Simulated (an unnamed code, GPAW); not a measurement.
# Cost against accuracy in the optics of Mn2ZnAsP (model structure), part 2 of 2

How far do the settings move the optical read-outs of Mn2ZnAsP (model structure)? The structure is a model built here, which may or may not match a known phase. It was built so: 1 of the 2 As atoms of the cell replaced by P in the P-3m1 structure of Mn2ZnAs2. The cell is first relaxed with the unnamed code.

GPAW 26.7.0; DFT, LDA, plane-wave PAW (GPAW data sets), scalar-relativistic, RPA, optical limit.

So far. Step 3 (Ground state): There are states at the Fermi level within the smearing, so the occupations stay smeared and the carriers get a Drude term.

### Step 7. A changed input

In this try the input is made faulty on purpose, to show what that does.

df.py

```python
from gpaw.response.df import DielectricFunction

df = DielectricFunction('full.gpw', frequencies={'type': 'nonlinear', 'domega0': 0.03, 'omega2': 8},
                        ecut=50,
                        eta=0.15,
                        nbands=51,
                        rate=0.1,
                        intraband=False,
                        txt='df.txt')
for direction in ['x']:
    df.get_dielectric_function(xc='RPA', direction=direction, filename=f'df_{direction}.csv')
```

On the command line:

```console
$ OMP_NUM_THREADS=1 python df.py
```

Numbers of over 12 decimals in the logs are rounded to 6 here.

Output:

```text
Using integrator: PointIntegrator
NonLinearFrequencyDescriptor(from 0.000 to 100.485 eV, 541 points)
Nonperiodic BCs:  [False False False]
Using integrator: PointIntegrator
NonLinearFrequencyDescriptor(from 0.000 to 100.485 eV, 541 points)
Nonperiodic BCs:  [False False False]

Calculating chi0 body with:
    Ground state adapter containing:
    Number of spins: 2
    Number of kpoints: 864
    Number of irreducible kpoints: 100
    Number of completely occupied states: 23
    Number of partially occupied states: 29

    Linear response parametrization:
    q_c: [0.0, 0.0, 0.0]
    Number of frequency points: 541
    Planewave cutoff: 50.0
    Number of bands: 51
    Number of planewaves: 55
    Broadening (eta): 0.15

Integrating chi0 body.

Symmetries of q_c:
    Direct symmetries (Uq -> q): 6
    Indirect symmetries (TUq -> q): 6
In total 12 allowed symmetries.

100 groups of equivalent kpoints. 88.425926% reduction.

Integral kind: spectral function

Calculating chi0 optical extensions with:
    Ground state adapter containing:
    Number of spins: 2
    Number of kpoints: 864
    Number of irreducible kpoints: 100
    Number of completely occupied states: 23
    Number of partially occupied states: 29

    Linear response parametrization:
    Number of frequency points: 541
    Planewave cutoff: 50.0
    Number of bands: 51
    Number of planewaves: 55
    Broadening (eta): 0.15
Integrating chi0 head and wings.

Symmetries of q_c:
    Direct symmetries (Uq -> q): 6
    Indirect symmetries (TUq -> q): 6
In total 12 allowed symmetries.

100 groups of equivalent kpoints. 88.425926% reduction.

Integral kind: spectral function wings
```

The run finished. A setting was moved off its sound value on purpose, so it serves as a test and not as the result.

The fault put into the input: the carriers' term left out of a metal.

The cure is to go back to the base run's input.

The runs together. Table of Im ε by photon energy; read off at these points:

```
photon energy (eV)  sound run  this run
               0.5       57.6      39.6
               1.0       33.6      31.2
               1.5       31.0      30.3
               2.0       23.0      22.7
               2.5       17.0      16.8
               3.0       13.4      13.3
               3.5       10.7      10.6
               4.0       8.78      8.74
               4.5       8.04      8.01
               5.0       7.81      7.79
               5.5       7.95      7.93
               6.0       7.62      7.61
               6.5       5.21      5.20
               7.0       4.10      4.09
               7.5       3.78      3.77
               8.0       5.03      5.02
               8.5       4.41      4.41
               9.0       4.20      4.20
               9.5       3.45      3.45
              10.0       3.11      3.11
              10.5       2.45      2.45
              11.0       2.16      2.16
              11.5       1.85      1.85
              12.0       1.69      1.69
              12.5       1.55      1.55
              13.0       1.43      1.43
              13.5       1.31      1.31
              14.0       1.15      1.15
              14.5       1.04      1.04
```

### Step 8. Broadening, 0.02 eV

Only the lines' width or shape changes, not the transitions.

Edit df.py of step 7 so:

```diff
@@ -4,6 +4,5 @@
                         ecut=50,
-                        eta=0.15,
+                        eta=0.02,
                         nbands=51,
                         rate=0.1,
-                        intraband=False,
                         txt='df.txt')
```

On the command line:

```console
$ OMP_NUM_THREADS=1 python df.py
```

Output:

```text
Using integrator: PointIntegrator
NonLinearFrequencyDescriptor(from 0.000 to 100.485 eV, 541 points)
Nonperiodic BCs:  [False False False]
Using integrator: PointIntegrator
NonLinearFrequencyDescriptor(from 0.000 to 100.485 eV, 541 points)
Nonperiodic BCs:  [False False False]
Using integrator: PointIntegrator

Calculating chi0 body with:
    Ground state adapter containing:
    Number of spins: 2
    Number of kpoints: 864
    Number of irreducible kpoints: 100
    Number of completely occupied states: 23
    Number of partially occupied states: 29

[...]
Integral kind: spectral function wings

Calculating drude chi0 with:
    Number of frequency points:541
    Plasma frequency decay rate: 0.1 eV

    Ground state adapter containing:
    Number of spins: 2
    Number of kpoints: 864
    Number of irreducible kpoints: 100
    Number of completely occupied states: 23
    Number of partially occupied states: 29

Symmetries of q_c:
    Direct symmetries (Uq -> q): 6
    Indirect symmetries (TUq -> q): 6
In total 12 allowed symmetries.

100 groups of equivalent kpoints. 88.425926% reduction.

Integral kind: intraband
Plasma frequency:
[[3.48-0.j 0.  +0.j 0.  +0.j]
 [0.  +0.j 3.48-0.j 0.  +0.j]
 [0.  +0.j 0.  +0.j 1.68-0.j]]
```

The Im ε has structure finer than the step of the table below, so its rows give means over 0.5 eV, whole bins alone (the curve runs from 0.305 to 15.0 eV). Peaks (eV: height): broadening, 0.02 eV 0.81: 42.2, 1.21: 40.6, 1.63: 37.0.

The runs together. Table of Im ε by photon energy; means over each step:

```
photon energy (eV)  base run  broadening, 0.02 eV
               1.0      34.1                 37.1
               1.5      30.5                 33.8
               2.0      23.0                 23.9
               2.5      17.1                 17.2
               3.0      13.3                 13.3
               3.5      10.6                 10.5
               4.0      8.88                 8.69
               4.5      8.03                 7.94
               5.0      7.83                 7.84
               5.5      7.93                 8.26
               6.0      7.42                 7.92
               6.5      5.27                 4.97
               7.0      4.12                 3.91
               7.5      3.89                 3.51
               8.0      4.92                 5.32
               8.5      4.51                 4.50
               9.0      4.18                 4.36
               9.5      3.49                 3.39
              10.0      3.07                 3.16
              10.5      2.47                 2.38
              11.0      2.16                 2.13
              11.5      1.88                 1.82
              12.0      1.71                 1.68
              12.5      1.54                 1.51
              13.0      1.43                 1.41
              13.5      1.31                 1.30
              14.0      1.15                 1.12
              14.5      1.04                 1.00
```

### Step 9. What came out

What this shows: The carriers' damping of 0.1 eV is typed, not computed; it shapes the response at the lowest energies. The magnetic state comes from one start and need not be the lowest. In this version of GPAW the matrix elements of the optical limit are incomplete, which can lower ε − 1 by up to a tenth where first-row anions or d states rule, and shift it by more in d metals. GPAW's carrier term has the form −ωp²/(ω + i·rate)², which damps like twice the rate and fails at low energy, so the curves leave the lowest energies out. In the base run the sum runs over mesh points 0.18 Å⁻¹ apart with no interpolation, so peaks are partly noise of the mesh, and the Drude plasma energy, a sum over the Fermi surface, isn't converged.

[Machine, clock and banner lines and Python warnings are left out of the logs.]

[Logs are printed without paths, hosts, clocks, repeated set-up lines and the standing remarks that a program may print on its own settings, such as how far it seeks lower states.]

[Hosts, paths, dates, database ids (printed as entryN), source tags and the programs' standing remarks are cut or masked in the printed files.]
